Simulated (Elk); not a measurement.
**Which kernel shows the exciton? All-electron spectra of SrCl2 (Fm-3m)**

Can a cheap TDDFT kernel stand in for the Bethe-Salpeter equation in SrCl2 (Fm-3m)?

Calculated with Elk 11.2.3 (patched build); PBE with a scissors shift, linear response and BSE, all-electron APW+lo.

**1. Starting point**

It takes space group Fm-3m (No. 225, cubic). Conventional cell: a = 6.977 Å, b = 6.977 Å, c = 6.977 Å, α = 90.00°, β = 90.00°, γ = 90.00°. Nearest to Sr lie 8 Cl at 3.02 Å. Cl has 4 Sr at 3.02 Å nearest. Farther neighbours and most contacts between anions are not listed.

The cell and positions come from the Crystallography Open Database and are kept as given unless a step says otherwise.

**2. Ground state**

elk.in

```
tasks
  0

xctype
  20

rgkmax
  7.0

gmaxvr
  14.0

lmaxo
  7

lorbcnd
  .true.

tshift
  .false.

ngridk
  6 6 6

swidth
  0.0005

maxscl
  80

sppath
  './'

avec
  -0.0000000000 6.5920261268 6.5920261268
  6.5920261268 0.0000000000 6.5920261268
  6.5920261268 6.5920261268 -0.0000000000

atoms
  2
  'Sr.in'
  1
  0.0000000000 0.0000000000 0.0000000000
  'Cl.in'
  2
  0.2500000000 0.2500000000 0.2500000000
  0.7500000000 0.7500000000 0.7500000000
```

Command:

```sh
$ OMP_NUM_THREADS=8 elk > log
```

Numbers of over 12 decimals in the logs are rounded to 6 here.

Output:

```text
┌─────────────────────────┐
│ Elk code version 11.2.3 │
└─────────────────────────┘

All units are atomic (Hartree, Bohr, etc.)

┌─────────────────────────────────────────────────┐
│ Ground-state run starting from atomic densities │
└─────────────────────────────────────────────────┘

Lattice vectors :
  -0.000000000       6.592026127       6.592026127
   6.592026127       0.000000000       6.592026127
   6.592026127       6.592026127      -0.000000000

Reciprocal lattice vectors :
 -0.4765746666      0.4765746666      0.4765746666
  0.4765746666     -0.4765746666      0.4765746666
  0.4765746666      0.4765746666     -0.4765746666

Unit cell volume      :    572.9104654
Brillouin zone volume :   0.4329650590

Muffin-tin inner radius fraction :   0.1000000000E-01

Nuclei treated as point charges

Species : 1 (Sr)
 parameters loaded from : Sr.in
 name : strontium
 nuclear charge    :   -38.00000000
 electronic charge :    38.00000000
 atomic mass :    159721.4892
 muffin-tin radius :    2.600000000
 number of radial points in muffin-tin :   1193
 inner part over the whole radius :   0.9909106339E-02
 number on inner part of muffin-tin    :    847
 approximate nuclear radius :   0.8067967193E-04
 number of mesh points to nuclear radius :    415
 atomic positions (lattice), magnetic fields (Cartesian) :
  1 :   0.00000000  0.00000000  0.00000000    0.00000000  0.00000000  0.00000000

Species : 2 (Cl)
 parameters loaded from : Cl.in
 name : chlorine
 nuclear charge    :   -17.00000000
 electronic charge :    17.00000000
 atomic mass :    64626.86550
 muffin-tin radius :    2.200000000
 number of radial points in muffin-tin :    793
 inner part over the whole radius :   0.9992010025E-02
 number on inner part of muffin-tin    :    555
 approximate nuclear radius :   0.6305718926E-04
 number of mesh points to nuclear radius :    253
 atomic positions (lattice), magnetic fields (Cartesian) :
  1 :   0.25000000  0.25000000  0.25000000    0.00000000  0.00000000  0.00000000
  2 :  -0.25000000 -0.25000000 -0.25000000    0.00000000  0.00000000  0.00000000

Total number of atoms per unit cell :    3
Total muffin-tin volume :    162.8266528
 ratio of muffin-tin to unit cell volume :   0.2842095976

Spin treatment :
 spin-unpolarised

Number of Bravais lattice symmetries :   48
Number of crystal symmetries         :   48
Crystal has inversion symmetry
Real symmetric eigensolver will be used

k-point grid :      6     6     6
k-point offset :    0.000000000       0.000000000       0.000000000
k-point set is reduced with full crystal symmetry group
Total number of k-points :       16

Muffin-tin radius times maximum |G+k| :    7.000000000
 using average radius
Maximum |G+k| for APW functions       :    3.000000000
Maximum (1/2)|G+k|²                   :    4.500000000
Maximum |G| for potential and density :    14.00000000
[...]
┌─────────────────┐
│ Loop number : 1 │
└─────────────────┘

Energies :
 Fermi                       :    -0.79839470368105E-01
 sum of occupied eigenvalues :     -2404.9803041573
 electron kinetic            :      4204.2275124156
 core electron kinetic       :      4118.6945790123
 Coulomb                     :     -8146.1392628833
 Coulomb potential           :     -6390.4424969954
 nuclear-nuclear             :     -454.05839711954
 electron-nuclear            :     -9001.5391297211
 Hartree                     :      1309.4582639574
 Madelung                    :     -4950.9180143856
 xc potential                :     -218.76531957754
 exchange                    :     -158.60866687085
 correlation                 :     -3.225049
 electron entropic           :    -0.10315813661797E-11
 total energy                :     -4103.7454664387

Density of states at Fermi energy :   0.1999063543E-06
 (states/Hartree/unit cell)

Estimated indirect band gap :   0.2110287242
 from k-point 13 to k-point 1
Estimated direct band gap   :   0.2219934386
 at k-point 1

Charges :
 core                        :    48.00000000
 valence                     :    24.00000000
 interstitial                :    4.557732236
 muffin-tins (core leakage)
  species : 1 (Sr)
   atom 1                    :    35.86976485     (  0.2829696811E-04)
  species : 2 (Cl)
   atom 1                    :    15.78625146     (  0.1488274894E-04)
   atom 2                    :    15.78625146     (  0.1488274894E-04)
 total in muffin-tins        :    67.44226776
 total calculated charge     :    71.99985728
 total charge                :    72.00000000
 error                       :   0.1427243735E-03

[... loops left out ...]

┌──────────────────┐
│ Loop number : 15 │
└──────────────────┘

Energies :
 Fermi                       :     0.48993447748811E-01
 sum of occupied eigenvalues :     -2396.6016512731
 electron kinetic            :      4203.2135164801
 core electron kinetic       :      4117.8884695287
 Coulomb                     :     -8144.6143820607
 Coulomb potential           :     -6389.7036807673
 nuclear-nuclear             :     -454.05839711954
 electron-nuclear            :     -8999.1127081911
 Hartree                     :      1308.5567232499
 Madelung                    :     -4949.7625416771
 xc potential                :     -210.11148698588
 exchange                    :     -158.49673849981
 correlation                 :     -3.225239
 electron entropic           :    -0.10287615789143E-11
 total energy                :     -4103.1228435308

Density of states at Fermi energy :   0.1999054412E-06
 (states/Hartree/unit cell)

Estimated indirect band gap :   0.1974665029
 from k-point 13 to k-point 1
Estimated direct band gap   :   0.2044698731
 at k-point 13

Charges :
 core                        :    48.00000000
 valence                     :    24.00000000
 interstitial                :    4.668225986
 muffin-tins (core leakage)
  species : 1 (Sr)
   atom 1                    :    35.92054646     (  0.2813522115E-04)
  species : 2 (Cl)
   atom 1                    :    15.70561378     (  0.1521965783E-04)
   atom 2                    :    15.70561378     (  0.1521965783E-04)
 total in muffin-tins        :    67.33177401
 total calculated charge     :    71.99985831
 total charge                :    72.00000000
 error                       :   0.1416870274E-03

┌──────────────────────────────┐
│ Self-consistent loop stopped │
└──────────────────────────────┘

Wrote STATE.OUT
```

The job ended after 9.5 s (8 threads of Intel Xeon Platinum 8259CL at 2.50GHz (Skylake/Cascade Lake), shared host; peak memory 0.21 GiB; 31 s of CPU time).

Gap 5.37 eV, least direct gap 5.56 eV on this mesh.

**3. TB09 potential**

The TB09 potential is fitted to give wider gaps than a GGA at the cost of a density functional; the difference of the two least direct gaps sets the scissors shift.

Edit elk.in of step 2 so:

```diff
@@ -4,3 +4,3 @@
 xctype
-  20
+  100 208 12
 
@@ -28,3 +28,12 @@
 maxscl
-  80
+  35
+
+mixtype
+  3
+
+epspot
+  1.e-5
+
+epsengy
+  1.0
```

Command:

```sh
$ OMP_NUM_THREADS=8 elk > log
```

Output:

```text
┌─────────────────────────┐
│ Elk code version 11.2.3 │
└─────────────────────────┘

All units are atomic (Hartree, Bohr, etc.)

┌─────────────────────────────────────────────────┐
│ Ground-state run starting from atomic densities │
└─────────────────────────────────────────────────┘

Lattice vectors :
  -0.000000000       6.592026127       6.592026127
   6.592026127       0.000000000       6.592026127
   6.592026127       6.592026127      -0.000000000

Reciprocal lattice vectors :
 -0.4765746666      0.4765746666      0.4765746666
[...]
muffin-tins (core leakage)
  species : 1 (Sr)
   atom 1                    :    35.91616823     (  0.2527673776E-04)
  species : 2 (Cl)
   atom 1                    :    15.88513137     (  0.1432517871E-04)
   atom 2                    :    15.88513137     (  0.1432517871E-04)
 total in muffin-tins        :    67.68643097
 total calculated charge     :    71.99983660
 total charge                :    72.00000000
 error                       :   0.1633969079E-03

Tran-Blaha '09 constant c :    1.363075936

┌──────────────────────────────┐
│ Self-consistent loop stopped │
└──────────────────────────────┘

Wrote STATE.OUT
[key lines of the parts left out:]
total energy                :     -3940.8765570604
```

The job ended after 36 s (8 threads; peak memory 0.27 GiB).

Gap 7.52 eV, least direct gap 7.52 eV on this mesh. The potential's own target was not met, but the gap had settled. The shift taken is 1.954 eV.

**4. Shifted mesh for spectra**

Spectra converge faster on a mesh shifted off the symmetry points, so the states are solved again there.

Edit elk.in of step 3 so:

```diff
@@ -4,3 +4,3 @@
 xctype
-  100 208 12
+  20
 
@@ -22,3 +22,3 @@
 ngridk
-  6 6 6
+  4 4 4
 
@@ -28,12 +28,9 @@
 maxscl
-  35
+  80
 
-mixtype
-  3
+vkloff
+  0.05 0.15 0.25
 
-epspot
-  1.e-5
-
-epsengy
-  1.0
+nempty
+  10
```

Command:

```sh
$ OMP_NUM_THREADS=8 elk > log
```

Output:

```text
┌─────────────────────────┐
│ Elk code version 11.2.3 │
└─────────────────────────┘

All units are atomic (Hartree, Bohr, etc.)

┌─────────────────────────────────────────────────┐
│ Ground-state run starting from atomic densities │
└─────────────────────────────────────────────────┘

Lattice vectors :
  -0.000000000       6.592026127       6.592026127
   6.592026127       0.000000000       6.592026127
   6.592026127       6.592026127      -0.000000000

Reciprocal lattice vectors :
 -0.4765746666      0.4765746666      0.4765746666
[...]
interstitial                :    4.668252360
 muffin-tins (core leakage)
  species : 1 (Sr)
   atom 1                    :    35.92053426     (  0.2813538127E-04)
  species : 2 (Cl)
   atom 1                    :    15.70560669     (  0.1521966191E-04)
   atom 2                    :    15.70560669     (  0.1521966191E-04)
 total in muffin-tins        :    67.33174764
 total calculated charge     :    71.99983966
 total charge                :    72.00000000
 error                       :   0.1603447115E-03

┌──────────────────────────────┐
│ Self-consistent loop stopped │
└──────────────────────────────┘

Wrote STATE.OUT
[key lines of the parts left out:]
total energy                :     -4103.1228403774
```

Elapsed: 18 s, on 8 threads; peak memory 0.23 GiB; 93 s of CPU time.

Gap 5.45 eV, least direct gap 5.62 eV on this mesh.

**5. Independent particles**

The simplest spectrum: a sum over transitions, no local fields.

Edit elk.in of step 4 so:

```diff
@@ -1,3 +1,4 @@
 tasks
-  0
+  120
+  121
 
@@ -24,8 +25,2 @@
 
-swidth
-  0.0005
-
-maxscl
-  80
-
 vkloff
@@ -35,2 +30,20 @@
   10
+
+swidth
+  0.00551
+
+scissor
+  0.07180
+
+gmaxrf
+  2.5
+
+wplot
+  330 100 0
+  0.0 0.6070
+
+optcomp
+  1 1
+  2 2
+  3 3
```

Command:

```sh
$ OMP_NUM_THREADS=8 elk > log
```

Output:

```text
┌─────────────────────────────────┐
│ Elk code version 11.2.3 started │
└─────────────────────────────────┘

Info(readinput): the functional depends on the density's gradient
 muffin-tin radial points multiplied by    2.00000
 (not where nrmtscf is given)

┌────────────────────┐
│ Current task : 120 │
└────────────────────┘

Info(genpmat): 1 of 64 k-points
Info(genpmat): 2 of 64 k-points
[... further progress lines ...]

Info(writepmat):
 momentum matrix elements written to file PMAT.OUT

┌────────────────────┐
│ Current task : 121 │
└────────────────────┘
Info(dielectric): 1 of 64 k-points
Info(dielectric): 2 of 64 k-points
[... further progress lines ...]

Info(dielectric):
 dielectric tensor written to EPSILON_ij.OUT
 optical conductivity written to SIGMA_ij.OUT
 for components
  i = 1, j = 1
  i = 2, j = 2
  i = 3, j = 3

┌──────────────────┐
│ Elk code stopped │
└──────────────────┘
```

It took 3.5 s on 8 threads; peak memory 0.15 GiB.

ε(0) = 2.72, tallest peak 6.56 at 9.91 eV.

**6. RPA with local fields**

Local fields come in through the Hartree kernel.

Edit elk.in of step 5 so:

```diff
@@ -1,4 +1,3 @@
 tasks
-  120
-  121
+  320
 
@@ -38,3 +37,3 @@
 gmaxrf
-  2.5
+  1.5
 
@@ -48,2 +47,5 @@
   3 3
+
+fxctype
+  1
```

Command:

```sh
$ OMP_NUM_THREADS=8 elk > log
```

Output:

```text
┌─────────────────────────────────┐
│ Elk code version 11.2.3 started │
└─────────────────────────────────┘

Info(readinput): the functional depends on the density's gradient
 muffin-tin radial points multiplied by    2.00000
 (not where nrmtscf is given)

┌────────────────────┐
│ Current task : 320 │
└────────────────────┘
Info(tddftlr): 1 of 64 k-points
Info(tddftlr): 3 of 64 k-points
[... further progress lines ...]

Info(tddftlr):
 Dielectric tensor written to EPSILON_TDDFT_ij.OUT
 Inverse written to EPSINV_TDDFT_ij.OUT
 Macroscopic part written to EPSM_TDDFT_ij.OUT
 for components
  i = 1, j = 1
  i = 2, j = 2
  i = 3, j = 3

 Faraday angle parameters Δδ and Δβ written to FARADAY.OUT
 MOKE Kerr angle written to KERR_TDDFT.OUT
 Magnetic linear dichroism (MLD) spectrum written to MLD.OUT

 Note that the q-vector is zero and therefore the head of the
 tensor is a 3 × 3 matrix and the wings are 3 × ngrf matrices

┌──────────────────┐
│ Elk code stopped │
└──────────────────┘
```

It took 12 s on 8 threads; peak memory 0.17 GiB; 76 s of CPU time.

ε(0) = 2.41, tallest peak 4.77 at 10.01 eV.

**7. Bootstrap kernel**

The bootstrap kernel is long-ranged and tied to the screening, and can bind an exciton.

Edit elk.in of step 6 so:

```diff
@@ -49,3 +49,3 @@
 fxctype
-  1
+  210
```

Command:

```sh
$ OMP_NUM_THREADS=8 elk > log
```

Output:

```text
┌─────────────────────────────────┐
│ Elk code version 11.2.3 started │
└─────────────────────────────────┘

Info(readinput): the functional depends on the density's gradient
 muffin-tin radial points multiplied by    2.00000
 (not where nrmtscf is given)

┌────────────────────┐
│ Current task : 320 │
└────────────────────┘
Info(tddftlr): 1 of 64 k-points
Info(tddftlr): 2 of 64 k-points
[... further progress lines ...]
Info(tddftlr): done 10 bootstrap iterations
 head of matrix v⁻¹⸍² f_xc v⁻¹⸍² :   0.2687674529
  multiplied by -4π gives α :   -3.377431422

Info(tddftlr):
 Dielectric tensor written to EPSILON_TDDFT_ij.OUT
 Inverse written to EPSINV_TDDFT_ij.OUT
 Macroscopic part written to EPSM_TDDFT_ij.OUT
 for components
  i = 1, j = 1
  i = 2, j = 2
  i = 3, j = 3

 Faraday angle parameters Δδ and Δβ written to FARADAY.OUT
 MOKE Kerr angle written to KERR_TDDFT.OUT
 Magnetic linear dichroism (MLD) spectrum written to MLD.OUT

 Note that the q-vector is zero and therefore the head of the
 tensor is a 3 × 3 matrix and the wings are 3 × ngrf matrices

┌──────────────────┐
│ Elk code stopped │
└──────────────────┘
```

The job ended after 12 s (8 threads; peak memory 0.17 GiB).

ε(0) = 2.86, tallest peak 9.72 at 8.96 eV.

**8. Adiabatic LDA kernel**

A local kernel lacks the 1/q² term that binds excitons in a solid.

Edit elk.in of step 7 so:

```diff
@@ -49,3 +49,3 @@
 fxctype
-  210
+  3
```

Command:

```sh
$ OMP_NUM_THREADS=8 elk > log
```

Output:

```text
┌─────────────────────────────────┐
│ Elk code version 11.2.3 started │
└─────────────────────────────────┘

Info(readinput): the functional depends on the density's gradient
 muffin-tin radial points multiplied by    2.00000
 (not where nrmtscf is given)

┌────────────────────┐
│ Current task : 320 │
└────────────────────┘
Info(tddftlr): 1 of 64 k-points
Info(tddftlr): 2 of 64 k-points
[... further progress lines ...]

Info(tddftlr):
 Dielectric tensor written to EPSILON_TDDFT_ij.OUT
 Inverse written to EPSINV_TDDFT_ij.OUT
 Macroscopic part written to EPSM_TDDFT_ij.OUT
 for components
  i = 1, j = 1
  i = 2, j = 2
  i = 3, j = 3

 Faraday angle parameters Δδ and Δβ written to FARADAY.OUT
 MOKE Kerr angle written to KERR_TDDFT.OUT
 Magnetic linear dichroism (MLD) spectrum written to MLD.OUT

 Note that the q-vector is zero and therefore the head of the
 tensor is a 3 × 3 matrix and the wings are 3 × ngrf matrices

┌──────────────────┐
│ Elk code stopped │
└──────────────────┘
```

Elapsed: 13 s, on 8 threads; peak memory 0.18 GiB; 72 s of CPU time.

ε(0) = 2.52, tallest peak 5.08 at 9.96 eV.

**9. Inverse dielectric matrix**

The static inverse dielectric matrix screens the electron-hole attraction in the next steps.

Edit elk.in of step 8 so:

```diff
@@ -1,3 +1,3 @@
 tasks
-  320
+  180
 
@@ -37,3 +37,3 @@
 gmaxrf
-  1.5
+  2.5
 
@@ -47,5 +47,2 @@
   3 3
-
-fxctype
-  3
```

Command:

```sh
$ OMP_NUM_THREADS=8 elk > log
```

Output:

```text
┌─────────────────────────────────┐
│ Elk code version 11.2.3 started │
└─────────────────────────────────┘

Info(readinput): the functional depends on the density's gradient
 muffin-tin radial points multiplied by    2.00000
 (not where nrmtscf is given)

┌────────────────────┐
│ Current task : 180 │
└────────────────────┘

Info(epsinv): 1 of 8 q-points
Info(epsinv): 2 of 8 q-points
[... further progress lines ...]

Info(writeepsinv):
 inverse RPA dielectric function, ϵ⁻¹(G,G',q,w), written to EPSINV.OUT

┌──────────────────┐
│ Elk code stopped │
└──────────────────┘
```

Run time: 2.8 min. Hardware: 8 threads; peak memory 0.18 GiB.

**10. BSE**

Light makes an electron and a hole together. The Bethe-Salpeter equation adds their screened attraction and their exchange, in a window of bands around the gap.

Edit elk.in of step 9 so:

```diff
@@ -1,3 +1,5 @@
 tasks
-  180
+  185
+  186
+  187
 
@@ -48,2 +50,8 @@
 
+nvbse
+  4
+
+ncbse
+  4
+
 sppath
```

Command:

```sh
$ OMP_NUM_THREADS=8 elk > log
```

Output:

```text
┌─────────────────────────────────┐
│ Elk code version 11.2.3 started │
└─────────────────────────────────┘

Info(readinput): the functional depends on the density's gradient
 muffin-tin radial points multiplied by    2.00000
 (not where nrmtscf is given)

┌────────────────────┐
│ Current task : 185 │
└────────────────────┘

Info(writehmlbse): setting up BSE Hamiltonian matrix
Info(hmlxbse): 1 of 64 k-points
Info(hmlxbse): 2 of 64 k-points
[... further progress lines ...]

Info(writehmlbse): BSE Hamiltonian matrix written to HMLBSE.OUT

┌────────────────────┐
│ Current task : 186 │
└────────────────────┘
Info(writeevbse): diagonalising the BSE Hamiltonian matrix

Info(writeevbse):
 BSE eigenvectors and eigenvalues written to EVBSE.OUT
 BSE eigenvalues written to EIGVAL_BSE.OUT

┌────────────────────┐
│ Current task : 187 │
└────────────────────┘

Info(dielectric_bse):
 dielectric tensor written to EPSILON_BSE_ij.OUT
 for components
  i = 1, j = 1
  i = 2, j = 2
  i = 3, j = 3

┌──────────────────┐
│ Elk code stopped │
└──────────────────┘
```

Run time: 1.8 min. Hardware: 8 threads; peak memory 0.24 GiB.

ε(0) = 1.90, tallest peak 7.67 at 7.36 eV; lowest state 6.561 eV.

The ε₂, BSE has structure finer than the step of the table below, so its rows give means over 0.5 eV, whole bins alone (the curve runs from 0 to 16.5 eV). Peaks (eV: height): 6.81: 4.14, 7.36: 7.67.

Broadening 0.15 eV; scissors 1.95 eV from TB09; shifted mesh; transition window only; mean of xx, yy and zz. Limits: finite bands, cutoff and mesh; exciton not shown settled in the k mesh. ε₂, BSE against photon energy; means over each step:

photon energy (eV), ε₂, BSE and a bar:
```
      0.5       0.00 
      1.0       0.00 
      1.5       0.01 
      2.0       0.01 
      2.5       0.01 
      3.0       0.02 
      3.5       0.03 
      4.0       0.04 
      4.5       0.05 
      5.0       0.08 
      5.5       0.13 #
      6.0       0.28 #
      6.5       1.41 ########
      7.0       3.58 ###################
      7.5       5.57 ##############################
      8.0       3.59 ###################
      8.5       2.82 ###############
      9.0       1.64 #########
      9.5       0.87 #####
     10.0       0.65 ###
     10.5       0.52 ###
     11.0       0.28 ##
     11.5       0.09 
     12.0       0.06 
     12.5       0.03 
     13.0       0.02 
     13.5       0.02 
     14.0       0.01 
     14.5       0.01 
     15.0       0.01 
     15.5       0.01 
     16.0       0.01
```

(Part 1 of 2 ends here.)

[Paths, hosts, dates, memory and timing lines, banners, echoed tables and standing remarks are left out of the program output.]

[Logs are printed without paths, hosts, clocks, repeated set-up lines and the standing remarks that a program may print on its own settings, such as how far it seeks lower states.]

[Runs of the session that timed out or met a known fault of the program may be left out.]

[Hosts, paths, dates, database ids (printed as entryN), source tags and the programs' standing remarks are cut or masked in the printed files.]
